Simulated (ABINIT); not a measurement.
# LiBr (Fm-3m): a self-consistent loop beyond G0W0, cycle by cycle, part 3 of 4

Aim: iterate the self-energy on LiBr (Fm-3m) and follow the gap from cycle to cycle.

ABINIT 10.8.3; PBE and many-body steps on it, plane waves. Known limits of the many-body steps: not at the basis limit; no spin-orbit coupling; coarse k mesh.

So far. Step 11 (Self-consistent COHSEX, cycle 3): Against the cycle before, the gap moves by +0.128 eV.

### Step 14. Self-consistent COHSEX, cycle 4

This step: self-consistent COHSEX on PBE, plane waves, norm-conserving pseudopotentials.

run.abi

```
acell 3*1.0 Angstrom
rprim 
  0.000000000000 2.750650000000 2.750650000000
  2.750650000000 0.000000000000 2.750650000000
  2.750650000000 2.750650000000 0.000000000000
ntypat 2
znucl 3 35
natom 2
typat 1 2
xred 
  0.000000000000 0.000000000000 0.000000000000
  0.500000000000 0.500000000000 0.500000000000
pp_dirpath "pseudos"
pseudos "Li.upf, Br.upf"
ecut 33
ngkpt 4 4 4
nshiftk 1
shiftk 0 0 0
kptopt 1
chksymbreak 0
istwfk *1
occopt 1
irdwfk 1
optdriver 4
nband 36
gwcalctyp 27
ecutsigx 33
symsigma 0
nkptgw 8
kptgw 
  0.0000000000 0.0000000000 0.0000000000
  0.2500000000 0.0000000000 0.0000000000
  0.5000000000 0.0000000000 0.0000000000
  0.2500000000 0.2500000000 0.0000000000
  0.5000000000 0.2500000000 0.0000000000
  -0.2500000000 0.2500000000 0.0000000000
  0.5000000000 0.5000000000 0.0000000000
  -0.2500000000 0.5000000000 0.2500000000
bdgw 
  1 15
  1 15
  1 15
  1 15
  1 15
  1 15
  1 15
  1 15
ecuteps 4
irdscr 1
irdqps 1
rhoqpmix 0.3
indata_prefix "in"
outdata_prefix "out"
tmpdata_prefix "tmp"
```

The run is started by

```sh
OMP_NUM_THREADS=1 mpirun -n 4 abinit run.abi > log
```

What it wrote:

```text
.Version 10.8.3 of ABINIT. v10.8.2 released Aug 2026.

 Symmetries : space group Fm -3 m (#225); Bravais cF (face-center cubic)
[... echo of the input left out ...]
== DATASET  1 ==================================================================
-   mpi_nproc: 4, omp_nthreads: 1 (-1 if OMP is not activated)

--- !DatasetInfo
iteration_state: {dtset: 1, }
dimensions: {natom: 2, nkpt: 8, mband: 36, nsppol: 1, nspinor: 1, nspden: 1, mpw: 2637, }
cutoff_energies: {ecut:  33.0, pawecutdg:  -1.0, }
[...]
.  kptgw no:  3; Maximum DeltaE = (  -0.042  -0.000) for band index:  1
[...]
.  kptgw no:  7; Maximum DeltaE = (   0.043   0.000) for band index: 12
.  kptgw no:  8; Maximum DeltaE = (   0.044  -0.000) for band index: 13

== END DATASET(S) ==============================================================
================================================================================

 -outvars: echo values of variables after computation  --------
           etotal      0.0000000000E+00
            nband          36
             nkpt           8
          spgroup         225
 [... the other variables as echoed above ...]

 Calculation completed.
```

Elapsed: 19 s, on 4 MPI ranks of Arm Neoverse V1, shared host; peak memory 1 GiB.

Numbers from this step:

```yaml
quasiparticle_gap_on_the_mesh: 8.754 eV
gap_of_the_density_functional_on_the_mesh: 4.938 eV
k_of_the_valence_top: 0, 0, 0
k_of_the_conduction_bottom: 0, 0, 0
least_direct_quasiparticle_gap_on_the_computed_points: 8.754 eV
```

Against the cycle before, the gap moves by −0.005 eV.

### Step 15. Screening, 4×4×4 mesh, 36 bands, screening to 108.8 eV

This step: RPA screening on PBE, plane waves, norm-conserving pseudopotentials.

run.abi

```
acell 3*1.0 Angstrom
rprim 
  0.000000000000 2.750650000000 2.750650000000
  2.750650000000 0.000000000000 2.750650000000
  2.750650000000 2.750650000000 0.000000000000
ntypat 2
znucl 3 35
natom 2
typat 1 2
xred 
  0.000000000000 0.000000000000 0.000000000000
  0.500000000000 0.500000000000 0.500000000000
pp_dirpath "pseudos"
pseudos "Li.upf, Br.upf"
ecut 33
ngkpt 4 4 4
nshiftk 1
shiftk 0 0 0
kptopt 1
chksymbreak 0
istwfk *1
occopt 1
irdwfk 1
optdriver 3
nband 36
ecuteps 4
inclvkb 2
awtr 1
symchi 1
gwcalctyp 27
nfreqre 1
nfreqim 0
mbpt_sciss 4.040 eV
nqptdm 1
qptdm 
  0 0 0
indata_prefix "in"
outdata_prefix "out"
tmpdata_prefix "tmp"
```

What it wrote:

```text
.Version 10.8.3 of ABINIT. v10.8.2 released Aug 2026.

 Symmetries : space group Fm -3 m (#225); Bravais cF (face-center cubic)
[... echo of the input left out ...]
== DATASET  1 ==================================================================
-   mpi_nproc: 4, omp_nthreads: 1 (-1 if OMP is not activated)

--- !DatasetInfo
iteration_state: {dtset: 1, }
dimensions: {natom: 2, nkpt: 8, mband: 36, nsppol: 1, nspinor: 1, nspden: 1, mpw: 2637, }
cutoff_energies: {ecut:  33.0, pawecutdg:  -1.0, }
[...]
[... chi0 elements left out ...]
 For q-point:  0.000010 0.000020 0.000030
  dielectric constant =   2.6289
  dielectric constant without local fields =   2.9823

  Average fulfillment of the sum rule on Im[epsilon] for q-point    1 :     72.62  [%]
[... wings left out ...]
== END DATASET(S) ==============================================================
================================================================================

 -outvars: echo values of variables after computation  --------
           etotal      0.0000000000E+00
            nband          36
             nkpt           8
          spgroup         225
 [... the other variables as echoed above ...]

 Calculation completed.
```

The job ended after 2.1 s (4 MPI ranks; peak memory 0.12 GiB).

This step gave:

| Item | Value |
| --- | --- |
| ε∞ with local fields, on this mesh, along the program's q direction | 2.629 |
| the same without local fields | 2.982 |
| plasma frequency | 18.20 eV |
| plane waves in the screening matrix | 113 |

This screening uses the functional's bands under a rigid shift, the mean opening of the cycle before.

### Step 16. Screening, 4×4×4 mesh, 36 bands, screening to 108.8 eV

This step: RPA screening on PBE from quasiparticle energies and orbitals, plane waves, norm-conserving pseudopotentials.

Edit run.abi of step 15 so:

```diff
@@ -32,6 +32,12 @@
 nfreqim 0
-mbpt_sciss 4.040 eV
-nqptdm 1
+irdqps 1
+nqptdm 7
 qptdm 
-  0 0 0
+  0.2500000000 0.0000000000 0.0000000000
+  0.5000000000 0.0000000000 0.0000000000
+  0.2500000000 0.2500000000 0.0000000000
+  0.5000000000 0.2500000000 0.0000000000
+  -0.2500000000 0.2500000000 0.0000000000
+  0.5000000000 0.5000000000 0.0000000000
+  -0.2500000000 0.5000000000 0.2500000000
 indata_prefix "in"
```

mrgscr.stdin

```
2
merged
q0_SCR
out_SCR
1
```

The run is started by

```sh
OMP_NUM_THREADS=1 mpirun -n 4 abinit run.abi > log; mrgscr < mrgscr.stdin
```

What it wrote:

```text
.Version 10.8.3 of ABINIT. v10.8.2 released Aug 2026.

 Symmetries : space group Fm -3 m (#225); Bravais cF (face-center cubic)
[... echo of the input left out ...]
== DATASET  1 ==================================================================
-   mpi_nproc: 4, omp_nthreads: 1 (-1 if OMP is not activated)

--- !DatasetInfo
iteration_state: {dtset: 1, }
dimensions: {natom: 2, nkpt: 8, mband: 36, nsppol: 1, nspinor: 1, nspden: 1, mpw: 2637, }
cutoff_energies: {ecut:  33.0, pawecutdg:  -1.0, }
[...]
q-point number  1        q = ( 0.250000, 0.000000, 0.000000) [r.l.u.]
--------------------------------------------------------------------------------
[... chi0 elements left out ...]
  Average fulfillment of the sum rule on Im[epsilon] for q-point    2 :    104.35  [%]

--------------------------------------------------------------------------------
  q-point number  2        q = ( 0.500000, 0.000000, 0.000000) [r.l.u.]
--------------------------------------------------------------------------------
[... chi0 elements left out ...]
  Average fulfillment of the sum rule on Im[epsilon] for q-point    3 :     91.65  [%]

 [... 5 further q-points ...]
```

It took 3.2 s on 4 MPI ranks; peak memory 0.44 GiB.

Numbers from this step:

| Quantity | Value |
| --- | --- |
| plasma frequency | 18.20 eV |
| plane waves in the screening matrix | 113 |

This screening reads the quasiparticle levels of the cycle before.

### Step 17. Self-consistent COHSEX, cycle 5

This step: self-consistent COHSEX on PBE, plane waves, norm-conserving pseudopotentials.

Edit run.abi of step 16 so:

```diff
@@ -23,14 +23,10 @@
 irdwfk 1
-optdriver 3
+optdriver 4
 nband 36
-ecuteps 4
-inclvkb 2
-awtr 1
-symchi 1
 gwcalctyp 27
-nfreqre 1
-nfreqim 0
-irdqps 1
-nqptdm 7
-qptdm 
+ecutsigx 33
+symsigma 0
+nkptgw 8
+kptgw 
+  0.0000000000 0.0000000000 0.0000000000
   0.2500000000 0.0000000000 0.0000000000
@@ -42,2 +38,15 @@
   -0.2500000000 0.5000000000 0.2500000000
+bdgw 
+  1 15
+  1 15
+  1 15
+  1 15
+  1 15
+  1 15
+  1 15
+  1 15
+ecuteps 4
+irdscr 1
+irdqps 1
+rhoqpmix 0.3
 indata_prefix "in"
```

The run is started by

```sh
OMP_NUM_THREADS=1 mpirun -n 4 abinit run.abi > log
```

What it wrote:

```text
.Version 10.8.3 of ABINIT. v10.8.2 released Aug 2026.

 Symmetries : space group Fm -3 m (#225); Bravais cF (face-center cubic)
[... echo of the input left out ...]
== DATASET  1 ==================================================================
-   mpi_nproc: 4, omp_nthreads: 1 (-1 if OMP is not activated)

--- !DatasetInfo
iteration_state: {dtset: 1, }
dimensions: {natom: 2, nkpt: 8, mband: 36, nsppol: 1, nspinor: 1, nspden: 1, mpw: 2637, }
cutoff_energies: {ecut:  33.0, pawecutdg:  -1.0, }
[...]
.  kptgw no:  3; Maximum DeltaE = (   0.036  -0.000) for band index:  2
[...]
.  kptgw no:  7; Maximum DeltaE = (   0.037  -0.000) for band index:  2
.  kptgw no:  8; Maximum DeltaE = (   0.037   0.000) for band index:  2

== END DATASET(S) ==============================================================
================================================================================

 -outvars: echo values of variables after computation  --------
           etotal      0.0000000000E+00
            nband          36
             nkpt           8
          spgroup         225
 [... the other variables as echoed above ...]

 Calculation completed.
```

The job ended after 18 s (4 MPI ranks; peak memory 1 GiB; 74 s of CPU time).

This step gave:

* quasiparticle gap on the mesh: 8.721 eV
* gap of the density functional on the mesh: 4.938 eV
* k of the valence top: 0, 0, 0
* k of the conduction bottom: 0, 0, 0
* least direct quasiparticle gap on the computed points: 8.721 eV

Against the cycle before, the gap moves by −0.033 eV.

### Step 18. Screening, 4×4×4 mesh, 36 bands, screening to 108.8 eV

This step: RPA screening on PBE, plane waves, norm-conserving pseudopotentials.

run.abi

```
acell 3*1.0 Angstrom
rprim 
  0.000000000000 2.750650000000 2.750650000000
  2.750650000000 0.000000000000 2.750650000000
  2.750650000000 2.750650000000 0.000000000000
ntypat 2
znucl 3 35
natom 2
typat 1 2
xred 
  0.000000000000 0.000000000000 0.000000000000
  0.500000000000 0.500000000000 0.500000000000
pp_dirpath "pseudos"
pseudos "Li.upf, Br.upf"
ecut 33
ngkpt 4 4 4
nshiftk 1
shiftk 0 0 0
kptopt 1
chksymbreak 0
istwfk *1
occopt 1
irdwfk 1
optdriver 3
nband 36
ecuteps 4
inclvkb 2
awtr 1
symchi 1
gwcalctyp 27
nfreqre 1
nfreqim 0
mbpt_sciss 4.007 eV
nqptdm 1
qptdm 
  0 0 0
indata_prefix "in"
outdata_prefix "out"
tmpdata_prefix "tmp"
```

What it wrote:

```text
.Version 10.8.3 of ABINIT. v10.8.2 released Aug 2026.

 Symmetries : space group Fm -3 m (#225); Bravais cF (face-center cubic)
[... echo of the input left out ...]
== DATASET  1 ==================================================================
-   mpi_nproc: 4, omp_nthreads: 1 (-1 if OMP is not activated)

--- !DatasetInfo
iteration_state: {dtset: 1, }
dimensions: {natom: 2, nkpt: 8, mband: 36, nsppol: 1, nspinor: 1, nspden: 1, mpw: 2637, }
cutoff_energies: {ecut:  33.0, pawecutdg:  -1.0, }
[...]
[... chi0 elements left out ...]
 For q-point:  0.000010 0.000020 0.000030
  dielectric constant =   2.6328
  dielectric constant without local fields =   2.9875

  Average fulfillment of the sum rule on Im[epsilon] for q-point    1 :     72.54  [%]
[... wings left out ...]
== END DATASET(S) ==============================================================
================================================================================

 -outvars: echo values of variables after computation  --------
           etotal      0.0000000000E+00
            nband          36
             nkpt           8
          spgroup         225
 [... the other variables as echoed above ...]

 Calculation completed.
```

Wall time 2.1 s (4 MPI ranks); peak memory 0.12 GiB.

This step gave:

* ε∞ with local fields, on this mesh, along the program's q direction: 2.633
* the same without local fields: 2.987
* plasma frequency: 18.20 eV
* plane waves in the screening matrix: 113

This screening uses the functional's bands under a rigid shift, the mean opening of the cycle before.

### Step 19. Screening, 4×4×4 mesh, 36 bands, screening to 108.8 eV

This step: RPA screening on PBE from quasiparticle energies and orbitals, plane waves, norm-conserving pseudopotentials.

Edit run.abi of step 18 so:

```diff
@@ -32,6 +32,12 @@
 nfreqim 0
-mbpt_sciss 4.007 eV
-nqptdm 1
+irdqps 1
+nqptdm 7
 qptdm 
-  0 0 0
+  0.2500000000 0.0000000000 0.0000000000
+  0.5000000000 0.0000000000 0.0000000000
+  0.2500000000 0.2500000000 0.0000000000
+  0.5000000000 0.2500000000 0.0000000000
+  -0.2500000000 0.2500000000 0.0000000000
+  0.5000000000 0.5000000000 0.0000000000
+  -0.2500000000 0.5000000000 0.2500000000
 indata_prefix "in"
```

mrgscr.stdin is that of step 16.

The run is started by

```sh
OMP_NUM_THREADS=1 mpirun -n 4 abinit run.abi > log; mrgscr < mrgscr.stdin
```

What it wrote:

```text
.Version 10.8.3 of ABINIT. v10.8.2 released Aug 2026.

 Symmetries : space group Fm -3 m (#225); Bravais cF (face-center cubic)
[... echo of the input left out ...]
== DATASET  1 ==================================================================
-   mpi_nproc: 4, omp_nthreads: 1 (-1 if OMP is not activated)

--- !DatasetInfo
iteration_state: {dtset: 1, }
dimensions: {natom: 2, nkpt: 8, mband: 36, nsppol: 1, nspinor: 1, nspden: 1, mpw: 2637, }
cutoff_energies: {ecut:  33.0, pawecutdg:  -1.0, }
[...]
q-point number  1        q = ( 0.250000, 0.000000, 0.000000) [r.l.u.]
--------------------------------------------------------------------------------
[... chi0 elements left out ...]
  Average fulfillment of the sum rule on Im[epsilon] for q-point    2 :    104.32  [%]

--------------------------------------------------------------------------------
  q-point number  2        q = ( 0.500000, 0.000000, 0.000000) [r.l.u.]
--------------------------------------------------------------------------------
[... chi0 elements left out ...]
  Average fulfillment of the sum rule on Im[epsilon] for q-point    3 :     91.64  [%]

 [... 5 further q-points ...]
```

Elapsed: 3.2 s, on 4 MPI ranks; peak memory 0.44 GiB; 12 s of CPU time.

This step gave:

```yaml
plasma_frequency: 18.20 eV
plane_waves_in_the_screening_matrix: 113
```

This screening reads the quasiparticle levels of the cycle before.

### Step 20. Self-consistent COHSEX, cycle 6

This step: self-consistent COHSEX on PBE, plane waves, norm-conserving pseudopotentials.

Edit run.abi of step 19 so:

```diff
@@ -23,14 +23,10 @@
 irdwfk 1
-optdriver 3
+optdriver 4
 nband 36
-ecuteps 4
-inclvkb 2
-awtr 1
-symchi 1
 gwcalctyp 27
-nfreqre 1
-nfreqim 0
-irdqps 1
-nqptdm 7
-qptdm 
+ecutsigx 33
+symsigma 0
+nkptgw 8
+kptgw 
+  0.0000000000 0.0000000000 0.0000000000
   0.2500000000 0.0000000000 0.0000000000
@@ -42,2 +38,15 @@
   -0.2500000000 0.5000000000 0.2500000000
+bdgw 
+  1 15
+  1 15
+  1 15
+  1 15
+  1 15
+  1 15
+  1 15
+  1 15
+ecuteps 4
+irdscr 1
+irdqps 1
+rhoqpmix 0.3
 indata_prefix "in"
```

The run is started by

```sh
OMP_NUM_THREADS=1 mpirun -n 4 abinit run.abi > log
```

What it wrote:

```text
.Version 10.8.3 of ABINIT. v10.8.2 released Aug 2026.

 Symmetries : space group Fm -3 m (#225); Bravais cF (face-center cubic)
[... echo of the input left out ...]
== DATASET  1 ==================================================================
-   mpi_nproc: 4, omp_nthreads: 1 (-1 if OMP is not activated)

--- !DatasetInfo
iteration_state: {dtset: 1, }
dimensions: {natom: 2, nkpt: 8, mband: 36, nsppol: 1, nspinor: 1, nspden: 1, mpw: 2637, }
cutoff_energies: {ecut:  33.0, pawecutdg:  -1.0, }
[...]
.  kptgw no:  3; Maximum DeltaE = (   0.024   0.000) for band index:  2
[...]
.  kptgw no:  7; Maximum DeltaE = (   0.025  -0.000) for band index:  2
.  kptgw no:  8; Maximum DeltaE = (   0.025  -0.000) for band index:  2

== END DATASET(S) ==============================================================
================================================================================

 -outvars: echo values of variables after computation  --------
           etotal      0.0000000000E+00
            nband          36
             nkpt           8
          spgroup         225
 [... the other variables as echoed above ...]

 Calculation completed.
```

It took 19 s on 4 MPI ranks; peak memory 1 GiB.

Numbers from this step:

```yaml
quasiparticle_gap_on_the_mesh: 8.691 eV
gap_of_the_density_functional_on_the_mesh: 4.938 eV
k_of_the_valence_top: 0, 0, 0
k_of_the_conduction_bottom: 0, 0, 0
least_direct_quasiparticle_gap_on_the_computed_points: 8.691 eV
```

Against the cycle before, the gap moves by −0.030 eV.

### Step 21. Screening, 4×4×4 mesh, 36 bands, screening to 108.8 eV

This step: RPA screening on PBE, plane waves, norm-conserving pseudopotentials.

run.abi

```
acell 3*1.0 Angstrom
rprim 
  0.000000000000 2.750650000000 2.750650000000
  2.750650000000 0.000000000000 2.750650000000
  2.750650000000 2.750650000000 0.000000000000
ntypat 2
znucl 3 35
natom 2
typat 1 2
xred 
  0.000000000000 0.000000000000 0.000000000000
  0.500000000000 0.500000000000 0.500000000000
pp_dirpath "pseudos"
pseudos "Li.upf, Br.upf"
ecut 33
ngkpt 4 4 4
nshiftk 1
shiftk 0 0 0
kptopt 1
chksymbreak 0
istwfk *1
occopt 1
irdwfk 1
optdriver 3
nband 36
ecuteps 4
inclvkb 2
awtr 1
symchi 1
gwcalctyp 27
nfreqre 1
nfreqim 0
mbpt_sciss 3.979 eV
nqptdm 1
qptdm 
  0 0 0
indata_prefix "in"
outdata_prefix "out"
tmpdata_prefix "tmp"
```

What it wrote:

```text
.Version 10.8.3 of ABINIT. v10.8.2 released Aug 2026.

 Symmetries : space group Fm -3 m (#225); Bravais cF (face-center cubic)
[... echo of the input left out ...]
== DATASET  1 ==================================================================
-   mpi_nproc: 4, omp_nthreads: 1 (-1 if OMP is not activated)

--- !DatasetInfo
iteration_state: {dtset: 1, }
dimensions: {natom: 2, nkpt: 8, mband: 36, nsppol: 1, nspinor: 1, nspden: 1, mpw: 2637, }
cutoff_energies: {ecut:  33.0, pawecutdg:  -1.0, }
[...]
[... chi0 elements left out ...]
 For q-point:  0.000010 0.000020 0.000030
  dielectric constant =   2.6361
  dielectric constant without local fields =   2.9920

  Average fulfillment of the sum rule on Im[epsilon] for q-point    1 :     72.47  [%]
[... wings left out ...]
== END DATASET(S) ==============================================================
================================================================================

 -outvars: echo values of variables after computation  --------
           etotal      0.0000000000E+00
            nband          36
             nkpt           8
          spgroup         225
 [... the other variables as echoed above ...]

 Calculation completed.
```

It took 2.1 s on 4 MPI ranks; peak memory 0.12 GiB; 8.3 s of CPU time.

Numbers from this step:

| Item | Value |
| --- | --- |
| ε∞ with local fields, on this mesh, along the program's q direction | 2.636 |
| the same without local fields | 2.992 |
| plasma frequency | 18.20 eV |
| plane waves in the screening matrix | 113 |

This screening uses the functional's bands under a rigid shift, the mean opening of the cycle before.

### Step 22. Screening, 4×4×4 mesh, 36 bands, screening to 108.8 eV

This step: RPA screening on PBE from quasiparticle energies and orbitals, plane waves, norm-conserving pseudopotentials.

Edit run.abi of step 21 so:

```diff
@@ -32,6 +32,12 @@
 nfreqim 0
-mbpt_sciss 3.979 eV
-nqptdm 1
+irdqps 1
+nqptdm 7
 qptdm 
-  0 0 0
+  0.2500000000 0.0000000000 0.0000000000
+  0.5000000000 0.0000000000 0.0000000000
+  0.2500000000 0.2500000000 0.0000000000
+  0.5000000000 0.2500000000 0.0000000000
+  -0.2500000000 0.2500000000 0.0000000000
+  0.5000000000 0.5000000000 0.0000000000
+  -0.2500000000 0.5000000000 0.2500000000
 indata_prefix "in"
```

mrgscr.stdin is that of step 19.

The run is started by

```sh
OMP_NUM_THREADS=1 mpirun -n 4 abinit run.abi > log; mrgscr < mrgscr.stdin
```

What it wrote:

```text
.Version 10.8.3 of ABINIT. v10.8.2 released Aug 2026.

 Symmetries : space group Fm -3 m (#225); Bravais cF (face-center cubic)
[... echo of the input left out ...]
== DATASET  1 ==================================================================
-   mpi_nproc: 4, omp_nthreads: 1 (-1 if OMP is not activated)

--- !DatasetInfo
iteration_state: {dtset: 1, }
dimensions: {natom: 2, nkpt: 8, mband: 36, nsppol: 1, nspinor: 1, nspden: 1, mpw: 2637, }
cutoff_energies: {ecut:  33.0, pawecutdg:  -1.0, }
[...]
q-point number  1        q = ( 0.250000, 0.000000, 0.000000) [r.l.u.]
--------------------------------------------------------------------------------
[... chi0 elements left out ...]
  Average fulfillment of the sum rule on Im[epsilon] for q-point    2 :    104.29  [%]

--------------------------------------------------------------------------------
  q-point number  2        q = ( 0.500000, 0.000000, 0.000000) [r.l.u.]
--------------------------------------------------------------------------------
[... chi0 elements left out ...]
  Average fulfillment of the sum rule on Im[epsilon] for q-point    3 :     91.61  [%]

 [... 5 further q-points ...]
```

Wall time 3.2 s (4 MPI ranks); peak memory 0.44 GiB; 13 s of CPU time.

This step gave:

```
plasma frequency                    : 18.20 eV
plane waves in the screening matrix : 113
```

This screening reads the quasiparticle levels of the cycle before.

(Continued in part 4 of 4.)

[Paths, hosts, dates, memory and timing lines, banners, echoed tables and standing remarks are left out of the program output.]

[Logs are printed without paths, hosts, clocks, repeated set-up lines and the standing remarks that a program may print on its own settings, such as how far it seeks lower states.]

[Runs of the session that timed out or met a known fault of the program may be left out.]

[Hosts, paths, dates, database ids (printed as entryN), source tags and the programs' standing remarks are cut or masked in the printed files.]

[G0W0 gaps are taken among the corrected bands and points alone; a level outside them can change the order at an edge.]

[Where the unnamed code stands beside ABINIT at settings called matched, ABINIT's density can come from a denser mesh and the files from another edition; pairs whose starting gaps differed by over 0.03 eV were left out, so agreement reads better than it is.]
